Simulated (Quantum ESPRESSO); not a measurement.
# O K-edge XANES of TiZnO3 (R-3), part 2 of 4

Aim: the near-edge shape at the O K edge of TiZnO3 (R-3), and what the core hole does to it.

Quantum ESPRESSO 7.5; X-ray absorption near-edge structure, plane-wave PAW LDA, one-electron final states by a Lanczos continued fraction.

So far. Step 2 (The field without a hole): The mesh shows a gap of 3.01 eV, so the hole is first treated in a charged cell, without the excited electron. Step 3 (Spectrum without a core hole, O atom 5): Main maxima below 24 eV (height): 0.9 eV (1.45), 3.2 eV (1.90), 4.4 eV (1.68), 7.9 eV (1.22), 9.7 eV (1.37) and 12.8 eV (1.44). A K edge sees empty p states; the first features are O p mixed into the empty d states of the Ti neighbours, and the broad ones above probably into the cations' higher empty bands.

### 6. The atom with a core hole

Level of this step: all-electron atom with a core hole and its PAW potential, LDA, scalar-relativistic (Quantum ESPRESSO).

The frozen core must hold the hole, so the absorber gets a data set of its own.

Input file O.lda-n-kjpaw-1sch.ld1.in:

```
&input
   title='O', zed=8., rel=1, iswitch=3, dft='PZ',
   config='1s1 2s2 2p5'
/
&inputp
   file_pseudopw='O.lda-n-kjpaw-1sch.UPF', author='',
   lpaw=.true.,
   pseudotype=3,
   lloc=-1,
   rcloc=1.1,
   which_augfun='PSQ',
   rmatch_augfun_nc=.true.,
   nlcc=.true.,
   new_core_ps=.true.,
   rcore=0.7,
   tm=.true.,
   zval=7,
   lgipaw_reconstruction=.true., use_paw_as_gipaw=.true.
/
4
2S  1  0  2.00  0.00  1.00  1.30  0.0
2S  1  0  0.00  1.00  1.00  1.30  0.0
2P  2  1  5.00  0.00  0.90  1.35  0.0
2P  2  1  0.00  0.05  0.90  1.35  0.0
```

Started as:

```console
$ ld1.x < O.lda-n-kjpaw-1sch.ld1.in > O.lda-n-kjpaw-1sch.ld1.out
```

The program printed:

```text
     [... banner and references ...]
PAW data will be used for GIPAW calculation
     --------------------------- All-electron run ----------------------------

     O
     scalar relativistic calculation

     atomic number is  8.00
     dft =PZ   lsd =0 sic =0 latt =0  beta=0.20 tr2=1.0E-14
     Exchange-correlation= PZ
                           (   1   1   0   0   0   0   0)
     mesh =1095 r(mesh) =  99.04343 a.u. xmin = -7.00 dx = 0.01250
     1 Ry =  13.60569312 eV, c = 137.03599908

     n l     nl                  e(Ry)          e(Ha)          e(eV)
     1 0     1S 1( 1.00)       -41.9355       -20.9678      -570.5619
     2 0     2S 1( 2.00)        -1.9275        -0.9637       -26.2246
     2 1     2P 1( 5.00)        -0.8665        -0.4332       -11.7888

     final scf error:  4.0E-15 reached in  24 iterations

     Etot =    -110.050736 Ry,     -55.025368 Ha,   -1497.316544 eV

     Ekin =     109.503055 Ry,      54.751527 Ha,    1489.864957 eV
     Encl =    -270.735536 Ry,    -135.367768 Ha,   -3683.544616 eV
     Eh   =      63.959833 Ry,      31.979916 Ha,     870.217855 eV
     Exc  =     -12.778088 Ry,      -6.389044 Ha,    -173.854739 eV

     normalization and overlap integrals

     s(1S/1S) =  1.000000  <r> =   0.1934  <r2> =    0.0503  r(max) =   0.1266
     s(1S/2S) = -0.000240
     s(2S/2S) =  1.000000  <r> =   1.0741  <r2> =    1.4086  r(max) =   0.8151
     s(2P/2P) =  1.000000  <r> =   1.0981  <r2> =    1.6070  r(max) =   0.7104

     ------------------------ End of All-electron run ------------------------

     --------------------- Generating PAW atomic setup --------------------

      Generating local potential from pseudized AE potential:
      Matching radius rcloc =   1.1000

[...]
(   1   1   0   0   0   0   0)
     mesh =1095 r(mesh) =  99.04343 a.u. xmin = -7.00 dx = 0.01250
     1 Ry =  13.60569312 eV, c = 137.03599908

     n l     nl                  e(Ry)          e(Ha)          e(eV)
[...]
final scf error:  4.0E-15 reached in  24 iterations

     Etot =    -110.050736 Ry,     -55.025368 Ha,   -1497.316544 eV

     Ekin =     109.503055 Ry,      54.751527 Ha,    1489.864957 eV
     Encl =    -270.735536 Ry,    -135.367768 Ha,   -3683.544616 eV
     Eh   =      63.959833 Ry,      31.979916 Ha,     870.217855 eV
     Exc  =     -12.778088 Ry,      -6.389044 Ha,    -173.854739 eV

     normalization and overlap integrals

     s(1S/1S) =  1.000000  <r> =   0.1934  <r2> =    0.0503  r(max) =   0.1266
     s(1S/2S) = -0.000240
     s(2S/2S) =  1.000000  <r> =   1.0741  <r2> =    1.4086  r(max) =   0.8151
     s(2P/2P) =  1.000000  <r> =   1.0981  <r2> =    1.6070  r(max) =   0.7104

     ------------------------ End of All-electron run ------------------------

     ---------------------- Testing the pseudopotential ----------------------

     O
     scalar relativistic calculation

     atomic number is  8.00   valence charge is  7.00
     dft = SLA  PZ   NOGX NOGC   lsd =0 sic =0 latt =0  beta=0.20 tr2=1.0E-14
     mesh =1095 r(mesh) =  99.04343 xmin = -7.00 dx = 0.01250

     n l     nl             e AE (Ry)        e PS (Ry)    De AE-PS (Ry)
     1 0     2S   1( 2.00)       -1.92747       -1.92748        0.00000
     2 1     2P   1( 5.00)       -0.86646       -0.86647        0.00001

     eps = 5.9E-18  iter =  4

     Etot =    -110.050736 Ry,     -55.025368 Ha,   -1497.316544 eV
     Etotps =   -50.907907 Ry,     -25.453954 Ha,    -692.637362 eV

     Ekin =      48.297585 Ry,      24.148792 Ha,     657.122117 eV
     Encl =    -128.150435 Ry,     -64.075217 Ha,   -1743.575486 eV
     Ehrt =      41.723026 Ry,      20.861513 Ha,     567.670689 eV
     Ecxc =     -12.778083 Ry,      -6.389042 Ha,    -173.854681 eV
     (Ecc =      -0.066544 Ry,      -0.033272 Ha,      -0.905381 eV)

     ---------------------- End of pseudopotential test ----------------------
```

The job ended after 0.74 s (1 MPI rank of Intel Xeon 6975P-C (Granite Rapids), shared host; peak memory 0.12 GiB).

Removing the core electron and adding it to the valence shell costs the free atom 530.6 eV.

### 7. Cell with FCH, O atom 5

The holes are 5.1 Å apart. The excited electron is left out and a uniform background balances the charge.

Input file scf.in:

```
&control
   calculation='scf', prefix='x', pseudo_dir='../pp', outdir='tmp', tprnfor=.true.
/
&system
   ibrav=0, nat=10, ntyp=4, nbnd=46
   ecutwfc=52, ecutrho=560
   occupations='fixed'
   tot_charge=1
/
&electrons
   conv_thr=1.0e-07, electron_maxstep=120
   mixing_beta=0.5
/
ATOMIC_SPECIES
Zn 1.0 Zn.lda-dn-kjpaw.UPF
Ti 1.0 Ti.lda-spn-kjpaw.UPF
O0 1.0 O.lda-n-kjpaw-1sch.UPF
O 1.0 O.lda-n-kjpaw.UPF
CELL_PARAMETERS angstrom
  -5.12920026 0.00000000 0.00000000
  2.56460013 -4.44201773 0.00000000
  2.56460013 1.48067258 4.69462364
ATOMIC_POSITIONS crystal
Zn   0.72135200 0.36067600 0.08202800
Zn   0.27864800 0.63932400 0.91797200
Ti   0.29120400 0.14560200 0.43680600
Ti   0.70879600 0.85439800 0.56319400
O0   0.48727200 0.05050000 0.26373200
O    0.82696000 0.77646000 0.26373200
O    0.21323200 0.43677200 0.26373200
O    0.17304000 0.22354000 0.73626800
O    0.51272800 0.94950000 0.73626800
O    0.78676800 0.56322800 0.73626800
K_POINTS automatic
5 5 5 0 0 0
```

Started as:

```console
$ OMP_NUM_THREADS=1 mpirun --oversubscribe --bind-to none -np 4 pw.x -nk 4 -in scf.in > scf.out
```

The program printed:

```text
     [... banner and references ...]
[banner, memory and clock lines left out]
G-vector sticks info

     bravais-lattice index     =            0
     lattice parameter (alat)  =       9.6928  a.u.
     unit-cell volume          =     721.8174 (a.u.)^3
     number of atoms/cell      =           10
     number of atomic types    =            4
     number of electrons       =        84.00
     number of Kohn-Sham states=           46
     kinetic-energy cutoff     =      52.0000  Ry
     charge density cutoff     =     560.0000  Ry
     scf convergence threshold =      1.0E-07
     mixing beta               =       0.5000
     number of iterations used =            8  plain     mixing
     Exchange-correlation= SLA  PZ   NOGX NOGC
                           (   1   1   0   0   0   0   0)

     celldm(1)=   9.692784  celldm(2)=   0.000000  celldm(3)=   0.000000
     celldm(4)=   0.000000  celldm(5)=   0.000000  celldm(6)=   0.000000

     crystal axes: (cart. coord. in units of alat)
               a(1) = (  -1.000000   0.000000   0.000000 )
               a(2) = (   0.500000  -0.866025   0.000000 )
               a(3) = (   0.500000   0.288675   0.915274 )

     reciprocal axes: (cart. coord. in units 2 pi/alat)
               b(1) = ( -1.000000 -0.577350  0.728379 )
               b(2) = (  0.000000 -1.154701  0.364190 )
               b(3) = (  0.000000  0.000000  1.092569 )

     PseudoPot. #1 for Zn:     Pseudo is Projector augmented-wave + core cor, Zval = 12.0

     PseudoPot. #2 for Ti:     Pseudo is Projector augmented-wave + core cor, Zval = 12.0

     ../pp/O.lda-n-kjpaw-1sch.UPF
     Pseudo is Projector augmented-wave + core cor, Zval =  7.0
[...]
total energy              =   -1093.29830367 Ry
     estimated scf accuracy    <       0.00000031 Ry

     iteration # 19     ecut=    52.00 Ry     beta= 0.50
     Davidson diagonalization with overlap
     ethr =  3.68E-10,  avg # of iterations =  5.0

     End of self-consistent calculation

          k = 0.0000 0.0000 0.0000 (  4581 PWs)   bands (ev):

   -48.1055 -47.6870 -24.8918 -24.6727 -24.6032 -24.3446 -24.2451 -24.2210
   -12.6553  -9.0603  -7.9972  -7.8791  -7.7832  -7.7632   0.5853   1.0367
     1.4789   2.8821   3.0629   3.2140   3.2959   3.4607   3.5579   3.5736
     3.6671   3.7749   3.9894   4.2021   4.5317   4.8530   5.0731   5.0841
     5.3508   5.6702   5.8063   5.9839   6.4878   6.7969   7.0816   7.3840
     7.5700   7.6848  10.8078  11.1028  11.2888  11.4944

     [... bands of 62 further k-points ...]

     highest occupied, lowest unoccupied level (ev):     7.8152   10.5770

!    total energy              =   -1093.29830374 Ry
     total all-electron energy =    -11441.647498 Ry
     estimated scf accuracy    <          2.8E-10 Ry

     The total energy is the sum of the following terms:
     one-electron contribution =    -261.57577512 Ry
     hartree contribution      =     198.56834228 Ry
     xc contribution           =    -174.49271727 Ry
     ewald contribution        =    -503.04848322 Ry
     one-center paw contrib.   =    -352.74967041 Ry

     convergence has been achieved in  19 iterations

     Forces acting on atoms (cartesian axes, Ry/au):

     atom    1 type  1   force =    -0.02339531   -0.04164724   -0.03014644
     atom    2 type  1   force =    -0.01765598    0.02270124   -0.03474060
     atom    3 type  2   force =     0.13435910   -0.01140752    0.06426894
[...]
atom    9 type  4   force =    -0.00191872   -0.01203506   -0.01553924
     atom   10 type  4   force =    -0.00183005   -0.01172826   -0.01246244

     Total force =     0.199701     Total SCF correction =     0.000034

     XML data file, charge density, pseudopotentials, collected wavefunctions
```

Run time: 99 s. Hardware: 4 MPI ranks; peak memory 0.33 GiB.

Energy with the hole: -155671.545 eV, cores included.

(Part 2 of 4 ends here.)

[Banner, clock and machine lines of the logs are left out without a mark of their own.]

[Logs are printed without paths, hosts, clocks, repeated set-up lines and the standing remarks that a program may print on its own settings, such as how far it seeks lower states.]

[Hosts, paths, dates, database ids (printed as entryN), source tags and the programs' standing remarks are cut or masked in the printed files.]

[Lists of maxima count a maximum above −3 eV only where it reaches 4 % of the highest in the window and stands out from its surroundings by 2 % of it (1.5 % where it reaches 55 %); shoulders and weaker maxima are passed over, and of the rest the first, up to two pre-edge ones and the few strongest are named.]
